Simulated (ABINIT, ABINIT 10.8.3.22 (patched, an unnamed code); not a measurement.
# How the form of the self-energy moves the gap of RbH (Fm-3m)

How much does the gap of RbH (Fm-3m) depend on the approximation to the self-energy?

Main program and level: ABINIT 10.8.3.22 (patched build); LDA and many-body steps on it, plane waves.

The database entry behind the starting cell differs from later determinations by our own check (0.1 to 0.3 % short, probably kX units), so it need not match the best structure at ambient conditions.

## 1. The starting structure

It takes space group Fm-3m (No. 225, cubic). Conventional cell: a = 6.037 Å, b = 6.037 Å, c = 6.037 Å, α = 90.00°, β = 90.00°, γ = 90.00°. Nearest to Rb lie 6 H at 3.02 Å. Nearest to H lie 6 Rb at 3.02 Å. Farther neighbours are not listed.

The cell and positions come from the Crystallography Open Database and are kept as given unless a step says otherwise.

## 2. Empty states on the mesh, 4×4×4 mesh, 141 bands

This step: ABINIT 10.8.3.22 (patched build); DFT, LDA, plane waves, norm-conserving pseudopotentials.

The sums over transitions need many empty states on a uniform mesh; this step solves for them.

File run.abi:

```
acell 3*1.0 Angstrom
rprim 
  -0.000000000000 3.018500000000 3.018500000000
  3.018500000000 -0.000000000000 3.018500000000
  3.018500000000 3.018500000000 0.000000000000
ntypat 2
znucl 37 1
natom 2
typat 1 2
xred 
  0.000000000000 0.000000000000 0.000000000000
  0.500000000000 0.500000000000 0.500000000000
pp_dirpath "pseudos"
pseudos "Rb.upf, H.upf"
ecut 31
ngkpt 4 4 4
nshiftk 1
shiftk 0 0 0
kptopt 1
chksymbreak 0
iscf -2
irdden 1
istwfk *1
nband 141
nbdbuf 12
tolwfr 1e-09
nstep 60
prtvol 0
indata_prefix "in"
outdata_prefix "out"
tmpdata_prefix "tmp"
```

On the command line:

```console
$ abinit run.abi > log
```

Numbers of over 12 decimals in the logs are rounded to 6 here.

The program printed:

```text
.Version 10.8.3.22 of ABINIT. v10.8.2 released Aug 2026.

 Symmetries : space group Fm -3 m (#225); Bravais cF (face-center cubic)
[... echo of the input left out ...]
== DATASET  1 ==================================================================
-   mpi_nproc: 1, omp_nthreads: -1 (-1 if OMP is not activated)

--- !DatasetInfo
iteration_state: {dtset: 1, }
dimensions: {natom: 2, nkpt: 8, mband: 141, nsppol: 1, nspinor: 1, nspden: 1, mpw: 3119, }
cutoff_energies: {ecut:  31.0, pawecutdg:  -1.0, }
[...]
3.32764    3.32764    3.34072    3.40098    3.40098    3.40098    3.40188    3.40188
   3.40188    3.40420    3.40420    3.40420    3.40424    3.40424    3.40424    3.40614
   3.40614    3.56729    3.56738    3.60480    3.60480
 prteigrs : prtvol=0 or 1, do not print more k-points.

== END DATASET(S) ==============================================================
================================================================================

 -outvars: echo values of variables after computation  --------
            nband         141
             nkpt           8
          spgroup         225
 [... the other variables as echoed above ...]

 Calculation completed.
```

It took 2.5 min on 1 MPI rank of Intel Xeon Platinum 8259CL at 2.50GHz (Skylake/Cascade Lake), shared host; peak memory 0.12 GiB.

This step gave:

* gap: 2.536 eV
* k of the valence top: 0.5, 0, 0
* k of the conduction bottom: 0.5, 0, 0
* least direct gap: 2.536 eV
* k points computed: 8
* lowest point of the top converged band, above the valence top: 92.3685 eV

On this mesh the gap is 2.536 eV.

The density comes from a self-consistent run that is not shown.

## 3. Screening, 4×4×4 mesh, 55 bands, screening to 114.3 eV

The RPA dielectric matrix is built and inverted for each q.

This step: RPA screening on LDA, plane waves, norm-conserving pseudopotentials.

run.abi, as its differences from that of step 2:

```diff
@@ -20,10 +20,11 @@
 chksymbreak 0
-iscf -2
-irdden 1
 istwfk *1
-nband 141
-nbdbuf 12
-tolwfr 1e-09
-nstep 60
-prtvol 0
+occopt 1
+irdwfk 1
+optdriver 3
+nband 55
+ecuteps 4.2
+inclvkb 2
+awtr 1
+symchi 1
 indata_prefix "in"
```

On the command line:

```console
$ abinit run.abi > log
```

The program printed:

```text
.Version 10.8.3.22 of ABINIT. v10.8.2 released Aug 2026.

 Symmetries : space group Fm -3 m (#225); Bravais cF (face-center cubic)
[... echo of the input left out ...]
== DATASET  1 ==================================================================
-   mpi_nproc: 1, omp_nthreads: -1 (-1 if OMP is not activated)

--- !DatasetInfo
iteration_state: {dtset: 1, }
dimensions: {natom: 2, nkpt: 8, mband: 55, nsppol: 1, nspinor: 1, nspden: 1, mpw: 3119, }
cutoff_energies: {ecut:  31.0, pawecutdg:  -1.0, }
electrons: {nelect:   1.00000000E+01, charge:   0.00000000E+00, occopt:   1.00000000E+00, tsmear:   1.00000000E-02, }

 SCREENING: Calculation of the susceptibility and dielectric matrices

 Based on a program developped by R.W. Godby, V. Olevano, G. Onida, and L. Reining.
 Incorporated in ABINIT by V. Olevano, G.-M. Rignanese, and M. Torrent.
.Using double precision arithmetic ; gwpc =  8

[... cell and pseudopotentials left out ...]
--------------------------------------------------------------------------------

 ==== K-mesh for the wavefunctions ====
 Number of points in the irreducible wedge :     8
[... list of points left out ...]
 Together with 48 symmetry operations and time-reversal symmetry
 yields    64 points in the full Brillouin Zone.

 ==== Q-mesh for the screening function ====
 Number of points in the irreducible wedge :     8
[... list of points left out ...]
 Together with 48 symmetry operations and time-reversal symmetry
 yields    64 points in the full Brillouin Zone.

 setmesh: FFT mesh size selected  =    27x   27x   27
          total number of points  =        19683

 vcoul_init : cutoff-mode = AUXILIARY_FUNCTION
 q-points for optical limit:   1
     1)      0.000010    0.000020    0.000030

- screening: taking advantage of time-reversal symmetry
- Maximum band index for partially occupied states nbvw = 5
- Remaining bands to be divided among processors   nbcw = 50
- Number of bands treated by each node ~50

 Number of electrons calculated from density =   10.0000; Expected =   10.0000
 average of density, n =  0.026940
 r_s =    2.0694
 omega_plasma =   15.8327 [eV]

 calculating chi0 at frequencies [eV] :
  1    0.000000E+00    0.000000E+00
  2    0.000000E+00    1.583272E+01

--------------------------------------------------------------------------------
  q-point number  1        q = ( 0.000000, 0.000000, 0.000000) [r.l.u.]
--------------------------------------------------------------------------------
[... chi0 elements left out ...]
 For q-point:  0.000010 0.000020 0.000030
  dielectric constant =   2.9004
  dielectric constant without local fields =   3.3185

  Average fulfillment of the sum rule on Im[epsilon] for q-point    1 :     75.62  [%]
[... wings left out ...]
  q-point number  2        q = ( 0.250000, 0.000000, 0.000000) [r.l.u.]
--------------------------------------------------------------------------------
[... chi0 elements left out ...]
  Average fulfillment of the sum rule on Im[epsilon] for q-point    2 :     89.61  [%]

 [... 6 further q-points ...]
```

Run time: 21 s. Hardware: 1 MPI rank; peak memory 0.23 GiB.

Numbers from this step:

```yaml
eps_infinity_with_local_fields_on_this_mesh_along_the_program_s_q_direction: 2.900
the_same_without_local_fields: 3.318
plasma_frequency: 15.83 eV
plane_waves_in_the_screening_matrix: 169
```

Local fields lower ε∞ by 13 %.

## 4. G0W0, Godby-Needs plasmon pole

The self-energy is evaluated for the states that the input lists, and the levels follow from it, in one-shot runs by the linearised quasiparticle equation.

This step: G0W0 on LDA, plane waves, norm-conserving pseudopotentials.

run.abi, as its differences from that of step 3:

```diff
@@ -23,8 +23,17 @@
 irdwfk 1
-optdriver 3
+optdriver 4
 nband 55
+gwcalctyp 0
+ecutsigx 31
+symsigma 1
+nkptgw 2
+kptgw 
+  0.5000000000 0.0000000000 0.0000000000
+  0.0000000000 0.0000000000 0.0000000000
+bdgw 
+  3 8
+  2 9
 ecuteps 4.2
-inclvkb 2
-awtr 1
-symchi 1
+irdscr 1
+ppmodel 1
 indata_prefix "in"
```

On the command line:

```console
$ abinit run.abi > log
```

The program printed:

```text
.Version 10.8.3.22 of ABINIT. v10.8.2 released Aug 2026.

 Symmetries : space group Fm -3 m (#225); Bravais cF (face-center cubic)
[... echo of the input left out ...]
== DATASET  1 ==================================================================
-   mpi_nproc: 1, omp_nthreads: -1 (-1 if OMP is not activated)

--- !DatasetInfo
iteration_state: {dtset: 1, }
dimensions: {natom: 2, nkpt: 8, mband: 55, nsppol: 1, nspinor: 1, nspden: 1, mpw: 3119, }
cutoff_energies: {ecut:  31.0, pawecutdg:  -1.0, }
electrons: {nelect:   1.00000000E+01, charge:   0.00000000E+00, occopt:   1.00000000E+00, tsmear:   1.00000000E-02, }

 SIGMA: Calculation of the GW corrections

 Based on a program developped by R.W. Godby, V. Olevano, G. Onida, and L. Reining.
 Incorporated in ABINIT by V. Olevano, G.-M. Rignanese, and M. Torrent.
.Using double precision arithmetic ; gwpc =  8

[... cell and pseudopotentials left out ...]
--------------------------------------------------------------------------------

 ==== K-mesh for the wavefunctions ====
 Number of points in the irreducible wedge :     8
[... list of points left out ...]
 Together with 48 symmetry operations and time-reversal symmetry
 yields    64 points in the full Brillouin Zone.

 ==== Q-mesh for screening function ====
 Number of points in the irreducible wedge :     8
[... list of points left out ...]
 Together with 48 symmetry operations and time-reversal symmetry
 yields    64 points in the full Brillouin Zone.

 vcoul_init : cutoff-mode = AUXILIARY_FUNCTION
 q-points for optical limit:   1
     1)      0.000010    0.000020    0.000030
 setmesh: FFT mesh size selected  =    45x   45x   45
          total number of points  =        91125

 Number of electrons calculated from density =   10.0000; Expected =   10.0000
 average of density, n =  0.026940
 r_s =    2.0694
 omega_plasma =   15.8327 [eV]

 === KS Band Gaps ===
  >>>> For spin  1
   Minimum direct gap =   2.5356 [eV], located at k-point      :   0.5000  0.0000  0.0000
   Fundamental gap    =   2.5356 [eV], Top of valence bands at :   0.5000  0.0000  0.0000
                                       Bottom of conduction at :   0.5000  0.0000  0.0000
 SIGMA fundamental parameters:
 PLASMON POLE MODEL  1
 number of plane-waves for SigmaX                 3119
 number of plane-waves for SigmaC and W            169
 number of plane-waves for wavefunctions          3119
 number of bands                                    55
 number of independent spin polarizations            1
 number of spinorial components                      1
 number of k-points in IBZ                           8
 number of q-points in IBZ                           8
 number of symmetry operations                      48
 number of k-points in BZ                           64
 number of q-points in BZ                           64
 number of frequencies for dSigma/dE                 9
 frequency step for dSigma/dE [eV]                0.25
 number of omega for Sigma on real axis              0
 max omega for Sigma on real axis  [eV]           0.00
 zcut for avoiding poles [eV]                     0.10

 EPSILON^-1 parameters (SCR file):
 dimension of the eps^-1 matrix on file            169
 dimension of the eps^-1 matrix used               169
 number of plane-waves for wavefunctions          3119
 number of bands                                    55
 number of q-points in IBZ                           8
 number of frequencies                               2
 number of real frequencies                          1
 number of imag frequencies                          1

 matrix elements of self-energy operator (all in [eV])

 Perturbative Calculation

--- !SelfEnergy_ee
iteration_state: {dtset: 1, }
kpoint     : [   0.500,    0.000,    0.000, ]
spin       : 1
KS_gap     :    2.536
QP_gap     :    5.019
Delta_QP_KS:    2.483
data: !SigmaeeData |
     Band     E0 <VxcDFT>   SigX SigC(E0)      Z dSigC/dE  Sig(E)    E-E0       E
        3 -10.629 -15.147 -20.890   3.068   0.777  -0.286 -17.227  -2.080 -12.709
        4 -10.629 -15.147 -20.890   3.068   0.777  -0.286 -17.227  -2.080 -12.709
        5  -0.550 -10.050 -13.445   1.529   0.782  -0.279 -11.508  -1.458  -2.008
        6   1.985  -6.866  -2.799  -2.840   0.836  -0.196  -5.841   1.025   3.010
        7   5.472  -8.410  -3.519  -3.074   0.827  -0.209  -6.907   1.503   6.976
        8   5.472  -8.410  -3.519  -3.074   0.827  -0.209  -6.907   1.503   6.976

--- !SelfEnergy_ee
iteration_state: {dtset: 1, }
kpoint     : [   0.000,    0.000,    0.000, ]
spin       : 1
KS_gap     :    8.543
QP_gap     :   10.953
Delta_QP_KS:    2.410
data: !SigmaeeData |
     Band     E0 <VxcDFT>   SigX SigC(E0)      Z dSigC/dE  Sig(E)    E-E0       E
[...]
7   6.044  -8.470  -3.307  -3.236   0.822  -0.216  -6.885   1.585   7.629
        8   6.044  -8.470  -3.307  -3.236   0.822  -0.216  -6.885   1.585   7.629
        9   6.044  -8.470  -3.307  -3.236   0.822  -0.216  -6.885   1.585   7.629

== END DATASET(S) ==============================================================
================================================================================

 -outvars: echo values of variables after computation  --------
           etotal      0.0000000000E+00
            nband          55
             nkpt           8
          spgroup         225
 [... the other variables as echoed above ...]

 Calculation completed.
```

It took 18 s on 1 MPI rank; peak memory 0.25 GiB.

Numbers from this step:

| Quantity | Value |
| --- | --- |
| G0W0 gap on the points computed | 5.018 eV |
| starting gap on the mesh | 2.536 eV |
| k of the valence top | 0.5, 0, 0 |
| k of the conduction bottom | 0.5, 0, 0 |
| Z at the valence top | 0.782 |
| Z at the conduction bottom | 0.836 |
| least direct G0W0 gap on the computed points | 5.018 eV |

The gap on the mesh goes from 2.54 eV to 5.02 eV, a correction of +2.48 eV.

## 5. G0W0, Hybertsen-Louie plasmon pole

run.abi, as its differences from that of step 4:

```diff
@@ -37,3 +37,3 @@
 irdscr 1
-ppmodel 1
+ppmodel 2
 indata_prefix "in"
```

On the command line:

```console
$ abinit run.abi > log
```

The program printed:

```text
.Version 10.8.3.22 of ABINIT. v10.8.2 released Aug 2026.

 Symmetries : space group Fm -3 m (#225); Bravais cF (face-center cubic)
[... echo of the input left out ...]
== DATASET  1 ==================================================================
-   mpi_nproc: 1, omp_nthreads: -1 (-1 if OMP is not activated)

--- !DatasetInfo
iteration_state: {dtset: 1, }
dimensions: {natom: 2, nkpt: 8, mband: 55, nsppol: 1, nspinor: 1, nspden: 1, mpw: 3119, }
cutoff_energies: {ecut:  31.0, pawecutdg:  -1.0, }
electrons: {nelect:   1.00000000E+01, charge:   0.00000000E+00, occopt:   1.00000000E+00, tsmear:   1.00000000E-02, }

 SIGMA: Calculation of the GW corrections

 Based on a program developped by R.W. Godby, V. Olevano, G. Onida, and L. Reining.
 Incorporated in ABINIT by V. Olevano, G.-M. Rignanese, and M. Torrent.
.Using double precision arithmetic ; gwpc =  8

[... cell and pseudopotentials left out ...]
--------------------------------------------------------------------------------

 ==== K-mesh for the wavefunctions ====
 Number of points in the irreducible wedge :     8
[... list of points left out ...]
 Together with 48 symmetry operations and time-reversal symmetry
 yields    64 points in the full Brillouin Zone.

 ==== Q-mesh for screening function ====
 Number of points in the irreducible wedge :     8
[... list of points left out ...]
 Together with 48 symmetry operations and time-reversal symmetry
 yields    64 points in the full Brillouin Zone.

 vcoul_init : cutoff-mode = AUXILIARY_FUNCTION
 q-points for optical limit:   1
     1)      0.000010    0.000020    0.000030
 setmesh: FFT mesh size selected  =    45x   45x   45
          total number of points  =        91125

 Number of electrons calculated from density =   10.0000; Expected =   10.0000
[...]
number of omega for Sigma on real axis              0
 max omega for Sigma on real axis  [eV]           0.00
 zcut for avoiding poles [eV]                     0.10

 EPSILON^-1 parameters (SCR file):
 dimension of the eps^-1 matrix on file            169
 dimension of the eps^-1 matrix used               169
 number of plane-waves for wavefunctions          3119
 number of bands                                    55
 number of q-points in IBZ                           8
 number of frequencies                               2
 number of real frequencies                          1
 number of imag frequencies                          1

 matrix elements of self-energy operator (all in [eV])

 Perturbative Calculation

--- !SelfEnergy_ee
iteration_state: {dtset: 1, }
kpoint     : [   0.500,    0.000,    0.000, ]
spin       : 1
KS_gap     :    2.536
QP_gap     :    5.236
Delta_QP_KS:    2.701
data: !SigmaeeData |
     Band     E0 <VxcDFT>   SigX SigC(E0)      Z dSigC/dE  Sig(E)    E-E0       E
        3 -10.629 -15.147 -20.890   2.919   0.833  -0.200 -17.500  -2.352 -12.982
        4 -10.629 -15.147 -20.890   2.919   0.833  -0.200 -17.500  -2.352 -12.982
        5  -0.550 -10.050 -13.445   1.242   0.835  -0.197 -11.847  -1.797  -2.347
[...]
--- !SelfEnergy_ee
iteration_state: {dtset: 1, }
kpoint     : [   0.000,    0.000,    0.000, ]
spin       : 1
KS_gap     :    8.543
QP_gap     :   11.342
Delta_QP_KS:    2.799
data: !SigmaeeData |
     Band     E0 <VxcDFT>   SigX SigC(E0)      Z dSigC/dE  Sig(E)    E-E0       E
[...]
8   6.044  -8.470  -3.307  -3.377   0.864  -0.157  -6.926   1.544   7.588
        9   6.044  -8.470  -3.307  -3.377   0.864  -0.157  -6.926   1.544   7.588

== END DATASET(S) ==============================================================
================================================================================

 -outvars: echo values of variables after computation  --------
           etotal      0.0000000000E+00
            nband          55
             nkpt           8
          spgroup         225
 [... the other variables as echoed above ...]

 Calculation completed.
```

Elapsed: 18 s, on 1 MPI rank; peak memory 0.25 GiB.

Numbers from this step:

```yaml
g0w0_gap_on_the_points_computed: 5.236 eV
starting_gap_on_the_mesh: 2.536 eV
k_of_the_valence_top: 0.5, 0, 0
k_of_the_conduction_bottom: 0.5, 0, 0
z_at_the_valence_top: 0.835
z_at_the_conduction_bottom: 0.871
least_direct_g0w0_gap_on_the_computed_points: 5.236 eV
```

Against G0W0 in ABINIT (4×4×4 mesh, 55 bands, screening to 114.3 eV, Godby-Needs plasmon pole), the gap moves by +0.218 eV.

## 6. G0W0, Engel-Farid plasmon pole

run.abi, as its differences from that of step 5:

```diff
@@ -37,3 +37,3 @@
 irdscr 1
-ppmodel 2
+ppmodel 4
 indata_prefix "in"
```

On the command line:

```console
$ abinit run.abi > log
```

The program printed:

```text
.Version 10.8.3.22 of ABINIT. v10.8.2 released Aug 2026.

 Symmetries : space group Fm -3 m (#225); Bravais cF (face-center cubic)
[... echo of the input left out ...]
== DATASET  1 ==================================================================
-   mpi_nproc: 1, omp_nthreads: -1 (-1 if OMP is not activated)

--- !DatasetInfo
iteration_state: {dtset: 1, }
dimensions: {natom: 2, nkpt: 8, mband: 55, nsppol: 1, nspinor: 1, nspden: 1, mpw: 3119, }
cutoff_energies: {ecut:  31.0, pawecutdg:  -1.0, }
[...]
Band     E0 <VxcDFT>   SigX SigC(E0)      Z dSigC/dE  Sig(E)    E-E0       E
[...]
8   6.044  -8.470  -3.307  -3.327   0.827  -0.209  -6.951   1.519   7.563
        9   6.044  -8.470  -3.307  -3.327   0.827  -0.209  -6.951   1.519   7.563

== END DATASET(S) ==============================================================
================================================================================

 -outvars: echo values of variables after computation  --------
           etotal      0.0000000000E+00
            nband          55
             nkpt           8
          spgroup         225
 [... the other variables as echoed above ...]

 Calculation completed.
```

Wall time 10 s (1 MPI rank); peak memory 0.25 GiB.

Numbers from this step:

* G0W0 gap on the points computed: 4.915 eV
* starting gap on the mesh: 2.536 eV
* k of the valence top: 0.5, 0, 0
* k of the conduction bottom: 0.5, 0, 0
* least direct G0W0 gap on the computed points: 4.915 eV

Against G0W0 in ABINIT (4×4×4 mesh, 55 bands, screening to 114.3 eV, Godby-Needs plasmon pole), the gap moves by −0.103 eV.

[end of part 1 of 2]

[Paths, hosts, dates, memory and timing lines, banners, echoed tables and standing remarks are left out of the program output.]

[Logs are printed without paths, hosts, clocks, repeated set-up lines and the standing remarks that a program may print on its own settings, such as how far it seeks lower states.]

[Runs of the session that timed out or met a known fault of the program may be left out.]

[Hosts, paths, dates, database ids (printed as entryN), source tags and the programs' standing remarks are cut or masked in the printed files.]

[G0W0 gaps are taken among the corrected bands and points alone; a level outside them can change the order at an edge.]

[Where the unnamed code stands beside ABINIT at settings called matched, ABINIT's density can come from a denser mesh and the files from another edition; pairs whose starting gaps differed by over 0.03 eV were left out, so agreement reads better than it is.]
